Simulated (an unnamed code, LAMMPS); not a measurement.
**What do other settings change for liquid calcium in ammonia at 230 K (111 atoms)?**

Density of this cell: 0.660 g/cm³. The cell holds 111 atoms: 27 N, 81 H and 3 Ca. Cell: a = 11.343 Å, b = 11.343 Å, c = 11.343 Å, α = 90.0°, β = 90.0°, γ = 90.0°. 27 NH3, 3 Ca placed at random, at 0.66 g/cm³; overlaps pushed apart, then 10 ps at 330 K with divalent ions of Li, Roberts, Chakravorty and Merz (J. Chem. Theory Comput. 9, 2733 (2013)); MMFF94 bonds, angles, torsions, charges and radii (Halgren, J. Comput. Chem. 17, 490 (1996)) in harmonic and 12-6 forms; charges of ions scaled by 0.5. Snapshot after 20 ps at 230 K and fixed volume.

Geometry: as built.

Reference run: Kohn-Sham DFT, PBE, PAW (set soft_2), plane waves (unnamed code), cutoff 420 eV, Γ point, fermi-dirac smearing of 0.05 eV.

| Property | Result |
| --- | --- |
| r.m.s. force component | 0.7828 eV/Å |
| pressure | 2.267 GPa |
| spacing of highest filled and lowest empty level | 0.0682 eV |
| SCF cycles | 13 |
| time | 7.6 s on 4 threads of Intel Xeon 6975P-C (Granite Rapids), shared host |

In doubt: too few empty bands were carried (in some of the runs), so the values of those runs are not to be relied on.

Q: Estimate how much each variant changes the results, and its time and memory.
- spin polarised
- k-mesh 2×2×2
- cutoff 350 eV
- functional revPBE
- hamiltonian.xc = "revpbe" and scf.n_extra_bands = 1

Each row is set against the plane-wave reference (Kohn-Sham DFT, PBE, PAW (set soft_2), plane waves; r.m.s. force component 0.783 eV/Å). Energies are set beside the reference only for runs with its functional, potentials and electron count. The program adds a Pulay correction for the finite basis to its stress, so pressure follows the cutoff otherwise than in a code without one. Times are for 4 threads of Intel Xeon 6975P-C (Granite Rapids), shared host. The reference's time includes ELF and grids, which some other runs skip.

| run | Δ force, r.m.s. (meV/Å) | share of r.m.s. force (%) | Δ energy (meV/atom) | Δ pressure (GPa) | cycles | time | host memory (GiB) |
| --- | --- | --- | --- | --- | --- | --- | --- |
| reference | - | - | - | - | 13 | 7.6 s | 1.5 |
| spin polarised | 27.3 | 3.49 | -0.493 | 0.0063 | 26 | 18 s | 2.2 |
| k-mesh 2×2×2 | 50.2 | 6.41 | -6.20 | 0.0876 | 11 | 42 s | 6.6 |
| cutoff 350 eV | 13.2 | 1.69 | 21.2 | 0.0461 | 13 | 5.6 s | 1.2 |
| functional revPBE | 37.1 | 4.73 | - | 0.528 | 14 | 6.9 s | 1.5 |
| hamiltonian.xc = "revpbe" and scf.n_extra_bands = 1 | 39.6 | 5.06 | - | 0.514 | 15 | 5.4 s | 1.2 |

Among the changes of functional, dispersion, potentials or spin set against this reference that can be judged, functional revPBE moves the forces most, by 37 meV/Å r.m.s. (4.7 %). Left aside, for changing more than the model or being in doubt: hamiltonian.xc = "revpbe" and scf.n_extra_bands = 1 (40 meV/Å). Among numerical settings the force difference runs from 13 meV/Å (cutoff 350 eV) to 50 meV/Å (k-mesh 2×2×2). The tighter setting k-mesh 2×2×2 moves forces by 6.4 %, so the reference isn't converged in that respect. 

[Hosts, paths, dates, database ids (printed as entryN), source tags and the programs' standing remarks are cut or masked in the printed files.]

[The MMFF94 radii named for the starting cell were scaled by 0.96; in molecules described by MMFF94, hydrogen bound to N, O or S took a small fixed 12-6 site in their place.]
